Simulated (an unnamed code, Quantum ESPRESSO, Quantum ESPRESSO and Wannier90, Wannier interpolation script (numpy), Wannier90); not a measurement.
# TaW: spin Hall conductivity from Wannier functions

Wanted: a Wannier model of TaW with spin–orbit coupling and its spin Hall conductivity.

Method: PBE, plane waves, spinors with spin–orbit coupling; Wannier interpolation, in Quantum ESPRESSO and Wannier90.

### 1. Set-up

Symmetry: Cmmm, No. 65, orthorhombic system. Conventional cell: a = 3.228 Å, b = 4.614 Å, c = 4.521 Å, α = 90.00°, β = 90.00°, γ = 90.00°. Nearest to Ta lie 4 W at 2.78 Å and 4 Ta at 2.82 Å. Nearest to W lie 4 Ta at 2.78 Å and 4 W at 2.82 Å. Farther neighbours are not listed.

The cell is taken from the Materials Project. The cell comes from a database of computed structures and need not be a phase that has been made.

### 2. SCF on spinors

Without spin–orbit coupling the spin Hall conductivity of a non-magnetic crystal vanishes, so the run uses two-component states. It also sets the energy scale for the windows of the Wannier step.

scf.in

```
&control
  calculation = 'scf', prefix = 'w', outdir = './tmp', pseudo_dir = './pseudo'
/
&system
  ibrav = 0, nat = 2, ntyp = 2
  ecutwfc = 63
  occupations = 'smearing', smearing = 'gauss', degauss = 0.009996
  nbnd = 55
  noncolin = .true., lspinorb = .true.
/
&electrons
  conv_thr = 1e-09, mixing_beta = 0.4, mixing_mode = 'plain', electron_maxstep = 100
/
CELL_PARAMETERS angstrom
 1.61412879 -2.30702550 0.00000000
 1.61412879 2.30702550 0.00000000
 0.00000000 0.00000000 4.52139841
ATOMIC_SPECIES
 Ta 1.0 Ta.upf
 W 1.0 W.upf
ATOMIC_POSITIONS crystal
 Ta 0.00000000 0.00000000 0.00000000
 W 0.50000000 0.50000000 0.50000000
K_POINTS automatic
 10 10 6 0 0 0
```

Command:

```
$ OMP_NUM_THREADS=1 mpirun -n 2 pw.x -nk 2 -in scf.in > scf.out
```

Output:

```text
[excerpt: banner, timings and solver notes left out]
Program PWSCF v.7.5 starts
     bravais-lattice index     =            0
     lattice parameter (alat)  =       5.3208  a.u.
     unit-cell volume          =     227.2427 (a.u.)^3
     number of atoms/cell      =            2
     number of atomic types    =            2
     number of electrons       =        27.00
     number of Kohn-Sham states=           55
     kinetic-energy cutoff     =      63.0000  Ry
     charge density cutoff     =     252.0000  Ry
     scf convergence threshold =      1.0E-09
     mixing beta               =       0.4000
     number of iterations used =            8  plain     mixing
     Exchange-correlation= PBE
                           (   1   4   3   4   0   0   0)
     Non magnetic calculation with spin-orbit
     celldm(1)=   5.320772  celldm(2)=   0.000000  celldm(3)=   0.000000
     celldm(4)=   0.000000  celldm(5)=   0.000000  celldm(6)=   0.000000
     crystal axes: (cart. coord. in units of alat)
               a(1) = (   0.573274  -0.819364   0.000000 )
               a(2) = (   0.573274   0.819364   0.000000 )
               a(3) = (   0.000000   0.000000   1.605821 )
     reciprocal axes: (cart. coord. in units 2 pi/alat)
               b(1) = (  0.872183 -0.610230  0.000000 )
               b(2) = (  0.872183  0.610230 -0.000000 )
               b(3) = ( -0.000000  0.000000  0.622735 )
     PseudoPot. # 1 for Ta read from file:
     ./pseudo/Ta.upf
     Pseudo is Norm-conserving + core correction, Zval = 13.0
     Generated using ONCVPSP code by D. R. Hamann
     PseudoPot. # 2 for W  read from file:
     ./pseudo/W.upf
     Pseudo is Norm-conserving + core correction, Zval = 14.0
     Generated using ONCVPSP code by D. R. Hamann
     atomic species   valence    mass     pseudopotential
     Ta               13.00     1.00000     Ta( 1.00)
     W                14.00     1.00000     W ( 1.00)
      8 Sym. Ops., with inversion, found
   Cartesian axes
     site n.     atom                  positions (alat units)
         1        Ta     tau(   1) = (   0.0000000   0.0000000   0.0000000  )
         2        W      tau(   2) = (   0.5732742   0.0000000   0.8029103  )
     number of k points=   124  Gaussian smearing, width (Ry)=  0.0100
     Number of k-points >= 100: set verbosity='high' to print them.
     Dense  grid:    15415 G-vectors     FFT dimensions: (  27,  27,  45)
     Estimated max dynamical RAM per process >     265.04 MB
[... cut ...]
     estimated scf accuracy    <       0.04632495 Ry
     iteration #  3     ecut=    63.00 Ry     beta= 0.40
     total energy              =    -282.47683102 Ry
     estimated scf accuracy    <       0.02144753 Ry
     iteration #  4     ecut=    63.00 Ry     beta= 0.40
     total energy              =    -282.47926910 Ry
     estimated scf accuracy    <       0.00038470 Ry
     iteration #  5     ecut=    63.00 Ry     beta= 0.40
     total energy              =    -282.47928935 Ry
     estimated scf accuracy    <       0.00000525 Ry
     iteration #  6     ecut=    63.00 Ry     beta= 0.40
     total energy              =    -282.47929092 Ry
     estimated scf accuracy    <       0.00000048 Ry
     iteration #  7     ecut=    63.00 Ry     beta= 0.40
     total energy              =    -282.47929100 Ry
     estimated scf accuracy    <       0.00000003 Ry
     iteration #  8     ecut=    63.00 Ry     beta= 0.40
     total energy              =    -282.47929101 Ry
     estimated scf accuracy    <          1.5E-09 Ry
     iteration #  9     ecut=    63.00 Ry     beta= 0.40
     End of self-consistent calculation
     Number of k-points >= 100: set verbosity='high' to print the bands.
     the Fermi energy is    20.1134 ev
!    total energy              =    -282.47929101 Ry
     estimated scf accuracy    <          1.1E-10 Ry
     smearing contrib. (-TS)   =      -0.00118565 Ry
     internal energy E=F+TS    =    -282.47810536 Ry
     The total energy is F=E-TS. E is the sum of the following terms:
     one-electron contribution =     -33.04797572 Ry
     hartree contribution      =      31.03989250 Ry
     xc contribution           =     -62.97914805 Ry
     ewald contribution        =    -217.49087409 Ry
     convergence has been achieved in   9 iterations
     XML data file, charge density, pseudopotentials, collected wavefunctions
     Called by init_run:
     Called by electrons:
     Called by c_bands:
     Called by *egterg:
     Called by h_psi:
                                        0.00s GPU  (    2621 calls)
     General routines
     Parallel routines
=------------------------------------------------------------------------------=
   JOB DONE.
=------------------------------------------------------------------------------=
=------------------------------------------------------------------------------=
   JOB DONE.
=------------------------------------------------------------------------------=
```

Wall time 7.2 min (2 MPI ranks of Arm Neoverse N1, shared host).

This step gave:

| Item | Value |
| --- | --- |
| Fermi energy | 20.11 eV |

The run, held to time reversal, converged; its Fermi energy lies at 20.11 eV on this program's zero.

### 3. States along a path

A path that lies mostly off the mesh serves as the test of the interpolation.

bands.in

```
&control
  calculation = 'bands', prefix = 'w', outdir = './tmp', pseudo_dir = './pseudo', verbosity = 'low'
/
&system
  ibrav = 0, nat = 2, ntyp = 2
  ecutwfc = 63
  occupations = 'smearing', smearing = 'gauss', degauss = 0.009996
  nbnd = 55
  noncolin = .true., lspinorb = .true.
/
&electrons
  conv_thr = 1e-09, mixing_beta = 0.4, mixing_mode = 'plain', electron_maxstep = 100, diago_full_acc = .true.
/
CELL_PARAMETERS angstrom
 1.61412879 -2.30702550 0.00000000
 1.61412879 2.30702550 0.00000000
 0.00000000 0.00000000 4.52139841
ATOMIC_SPECIES
 Ta 1.0 Ta.upf
 W 1.0 W.upf
ATOMIC_POSITIONS crystal
 Ta 0.00000000 0.00000000 0.00000000
 W 0.50000000 0.50000000 0.50000000
K_POINTS crystal_b
6
 0.00000000 0.00000000 0.00000000 10
 -0.50000000 0.50000000 0.00000000 10
 -0.37238032 0.62761968 0.00000000 10
 0.37238032 0.37238032 0.00000000 10
 0.00000000 0.00000000 0.00000000 10
 0.00000000 0.00000000 0.50000000 10
```

Command:

```
$ OMP_NUM_THREADS=1 mpirun -n 2 pw.x -nk 2 -in bands.in > bands.out
```

Output:

```text
[excerpt: banner, timings and solver notes left out]
[banner, memory and clock lines left out]
     bravais-lattice index     =            0
     lattice parameter (alat)  =       5.3208  a.u.
     unit-cell volume          =     227.2427 (a.u.)^3
     number of atoms/cell      =            2
     number of atomic types    =            2
     number of electrons       =        27.00
     number of Kohn-Sham states=           55
     kinetic-energy cutoff     =      63.0000  Ry
     charge density cutoff     =     252.0000  Ry
     Exchange-correlation= PBE
[...]
-52.9993 -52.9993 -46.6247 -46.6247 -24.2718 -24.2718 -19.3401 -19.3401
   -14.5803 -14.5803 -14.2172 -14.2172 -10.8003 -10.8003 -10.2869 -10.2869
    13.9798  13.9798  14.3565  14.3565  18.5700  18.5700  19.2598  19.2598
    19.5618  19.5618  20.0030  20.0030  22.1671  22.1671  22.3347  22.3347
    23.1844  23.1844  23.5271  23.5271  23.6708  23.6708  24.6151  24.6151
    35.1353  35.1353  35.3497  35.3497  36.9486  36.9486  37.6693  37.6693
    39.5121  39.5121  39.6592  39.6592  41.3200  41.3200  41.8313
     XML data file, pseudopotentials, collected wavefunctions
                                        0.00s GPU  (    1500 calls)
                                        0.00s GPU  (    1500 calls)
```

Wall time 2.5 min (2 MPI ranks); 5 min of CPU time.

### 4. States on the Wannier mesh

This interface needs every point of a uniform mesh, without symmetry, and many empty states for the outer window.

nscf.in

```
&control
  calculation = 'nscf', prefix = 'w', outdir = './tmp', pseudo_dir = './pseudo', verbosity = 'low'
/
&system
  ibrav = 0, nat = 2, ntyp = 2
  ecutwfc = 63
  occupations = 'smearing', smearing = 'gauss', degauss = 0.009996
  nbnd = 90
  noncolin = .true., lspinorb = .true.
  nosym = .true., noinv = .true.
/
&electrons
  conv_thr = 1e-09, mixing_beta = 0.4, mixing_mode = 'plain', electron_maxstep = 100, diago_full_acc = .true.
/
CELL_PARAMETERS angstrom
 1.61412879 -2.30702550 0.00000000
 1.61412879 2.30702550 0.00000000
 0.00000000 0.00000000 4.52139841
ATOMIC_SPECIES
 Ta 1.0 Ta.upf
 W 1.0 W.upf
ATOMIC_POSITIONS crystal
 Ta 0.00000000 0.00000000 0.00000000
 W 0.50000000 0.50000000 0.50000000
K_POINTS crystal
75
 0.0000000000 0.0000000000 0.0000000000 0.01333333
 0.0000000000 0.0000000000 0.3333333333 0.01333333
 0.0000000000 0.0000000000 0.6666666667 0.01333333
 ... (the rest of the uniform mesh)
```

Command:

```
$ OMP_NUM_THREADS=1 mpirun -n 2 pw.x -nk 2 -in nscf.in > nscf.out
```

Output:

```text
[excerpt: banner, timings and solver notes left out]
[banner, memory and clock lines left out]
     bravais-lattice index     =            0
     lattice parameter (alat)  =       5.3208  a.u.
     unit-cell volume          =     227.2427 (a.u.)^3
     number of atoms/cell      =            2
     number of atomic types    =            2
     number of electrons       =        27.00
     number of Kohn-Sham states=           90
     kinetic-energy cutoff     =      63.0000  Ry
     charge density cutoff     =     252.0000  Ry
[...]
44.1551  44.1551  45.3310  45.3310  47.3367  47.3367  48.2922  48.2922
    48.8506  48.8506  49.2762  49.2762  50.3156  50.3156  52.5376  52.5376
    54.1991  54.1991  54.4545  54.4545  54.8738  54.8738  55.3429  55.3429
    59.7595  59.7595  60.3704  60.3704  61.3919  61.3919  61.6780  61.6780
    62.8677  62.8677
     the Fermi energy is    20.1667 ev
     (compare with:    20.1134 eV, computed in scf)
     XML data file, pseudopotentials, collected wavefunctions
                                        0.00s GPU  (    2117 calls)
                                        0.00s GPU  (    2117 calls)
```

Run time: 7.8 min. Hardware: 2 MPI ranks; 16 min of CPU time.

### 5. Overlaps, projections and spin matrices

Overlaps between neighbouring points give spreads and the position operator; the spin matrices serve the spin current.

pw2wan.in

```
&inputpp
  outdir = './tmp', prefix = 'w', seedname = 'w'
  write_mmn = .true., write_amn = .true., write_spn = .true., spn_formatted = .true.
/
```

Command:

```
$ OMP_NUM_THREADS=1 mpirun -n 2 pw2wannier90.x -in pw2wan.in > pw2wannier90.out
```

Output:

```text
[excerpt: banner, timings and solver notes left out]
[banner, memory and clock lines left out]
     Reading nscf_save data
     ./tmp/w.save/
     IMPORTANT: XC functional enforced from input :
     Exchange-correlation= PBE
                           (   1   4   3   4   0   0   0)
     Any further DFT definition will be discarded
     Please, verify this is what you really want
     Reading collected, re-writing distributed wavefunctions
      Spin CASE ( non-collinear )
  Wannier mode is: standalone
  -----------------
  *** Reading nnkp
  -----------------
[...]
0.000000    0.000000    0.000000  1  1  1    1.000000
[... cut ...]
  *** Compute  A projections
  Number of local k points =       75
  AMN calculated
  ---------------
  *** Compute  M
  ---------------
  Number of local k points =       75
  MMN calculated
  ------------------
  *** Compute  Spin
  ------------------
  Number of local k points =       75
  SPIN calculated
  *** Orbital terms are not computed
  *** SHC terms are not computed
  ----------------
  *** Write bands
  ----------------
  *** Plot info is not printed
  *** Parity info is not printed
  ------------
  *** Stop pp
  ------------
     Internal routines:
     Internal routines:
```

It took 73 s on 2 MPI ranks.

### 6. Subspace and localisation

Wannier90 first disentangles the subspace, then fixes the gauge.

w.win

```
num_wann = 36
num_bands = 74
exclude_bands = 1-16
dis_win_max = 61.29
dis_froz_max = 23.11
dis_num_iter = 200
dis_conv_tol = 1e-7
dis_mix_ratio = 0.8
num_iter = 200
conv_tol = 1e-6
conv_window = 4
num_print_cycles = 50
guiding_centres = true
spinors = true
spn_formatted = true
write_u_matrices = true
begin projections
f=0.000000,0.000000,0.000000:s;p;d
f=0.500000,0.500000,0.500000:s;p;d
end projections
begin unit_cell_cart
ang
 1.61412879 -2.30702550 0.00000000
 1.61412879 2.30702550 0.00000000
 0.00000000 0.00000000 4.52139841
end unit_cell_cart
begin atoms_frac
Ta 0.00000000 0.00000000 0.00000000
W 0.50000000 0.50000000 0.50000000
end atoms_frac
mp_grid = 5 5 3
begin kpoints
 0.0000000000 0.0000000000 0.0000000000
 0.0000000000 0.0000000000 0.3333333333
 0.0000000000 0.0000000000 0.6666666667
 ... (the rest of the uniform mesh)
end kpoints
```

Command:

```
$ OMP_NUM_THREADS=1 mpirun -n 2 wannier90.x w > wannier90.out
```

Output:

```text
[excerpt: banners, tables of k-points and intermediate centres left out]
                                    SYSTEM
                                    ------
                              Lattice Vectors (Ang)
                    a_1     1.614129  -2.307025   0.000000
                    a_2     1.614129   2.307025   0.000000
                    a_3     0.000000   0.000000   4.521398
                   Unit Cell Volume:      33.67389  (Ang^3)
                        Reciprocal-Space Vectors (Ang^-1)
                    b_1     1.946309  -1.361750   0.000000
                    b_2     1.946309   1.361750  -0.000000
                    b_3    -0.000000   0.000000   1.389655
 *----------------------------------------------------------------------------*
 |   Site       Fractional Coordinate          Cartesian Coordinate (Ang)     |
 +----------------------------------------------------------------------------+
 | ta   1   0.00000   0.00000   0.00000   |    0.00000   0.00000   0.00000    |
 | w    1   0.50000   0.50000   0.50000   |    1.61413   0.00000   2.26070    |
 *----------------------------------------------------------------------------*
                                ------------
                                K-POINT GRID
[... cut ...]
  WF centre and spread   18  ( -0.000023,  0.000094, -0.000009 )     1.06960714
  WF centre and spread   19  (  2.472751, -0.003010,  2.259534 )     1.12914997
  WF centre and spread   20  (  2.474098, -0.005558,  2.257485 )     1.14059517
  WF centre and spread   21  (  1.613271,  0.223454,  1.487606 )     1.21807418
  WF centre and spread   22  (  1.613475,  0.345085,  1.534763 )     1.20682383
  WF centre and spread   23  (  0.757599, -0.003042,  2.259119 )     1.15645377
  WF centre and spread   24  (  0.754872, -0.006071,  2.256964 )     1.14653987
  WF centre and spread   25  (  1.613477, -0.714322,  2.212371 )     1.25624491
  WF centre and spread   26  (  1.613763, -0.703119,  2.207221 )     1.24088947
  WF centre and spread   27  (  1.613093, -0.130608,  3.003615 )     1.21978567
  WF centre and spread   28  (  1.613546, -0.168504,  2.985998 )     1.21542100
  WF centre and spread   29  (  1.613581, -0.000016,  2.261684 )     1.09618269
  WF centre and spread   30  (  1.612897, -0.000053,  2.263215 )     1.09711180
  WF centre and spread   31  (  1.614617, -0.049985,  2.075499 )     1.13741928
  WF centre and spread   32  (  1.616589, -0.113601,  1.986822 )     1.16066738
  WF centre and spread   33  (  1.613444,  0.671506,  2.526769 )     1.24634269
  WF centre and spread   34  (  1.613618,  0.641354,  2.595749 )     1.22989243
  WF centre and spread   35  (  1.613919,  0.001701,  2.260732 )     1.01862049
  WF centre and spread   36  (  1.614081,  0.003177,  2.260692 )     1.01847938
  Sum of centres and spreads ( 29.053048, -0.011355, 40.695554 )    40.59145887
         Spreads (Ang^2)       Omega I      =    33.934097511
        ================       Omega D      =     0.005617082
                               Omega OD     =     6.651744300
    Final Spread (Ang^2)       Omega Total  =    40.591458894
 Writing checkpoint file w.chk... done
 *---------------------------------------------------------------------------*
 |                               PLOTTING                                    |
 *---------------------------------------------------------------------------*
 *===========================================================================*
 *===========================================================================*
 All done: wannier90 exiting
```

Wannier90's subspace iteration was stopped at its cap, which is common practice; the check of the interpolation is the first test of the model.

This step gave:

```yaml
gauge_invariant_spread: 33.93 Å²
diagonal_spread: 0.005617 Å²
off_diagonal_spread: 6.652 Å²
total_spread: 40.59 Å²
```

(Continued in part 2 of 3.)

[Logs and program files are shortened in this print: banners, set-up blocks, solver, clock and traceback lines can be left out without a mark of their own.]

[Logs are printed without paths, hosts, clocks, repeated set-up lines and the standing remarks that a program may print on its own settings, such as how far it seeks lower states.]

[Hosts, paths, dates, database ids (printed as entryN), source tags and the programs' standing remarks are cut or masked in the printed files.]

[Where a cell is said to come from a database of computed structures, the database is the Materials Project.]

[Lattice constants of own cells that a recipe calls measured were typed without a cited source.]
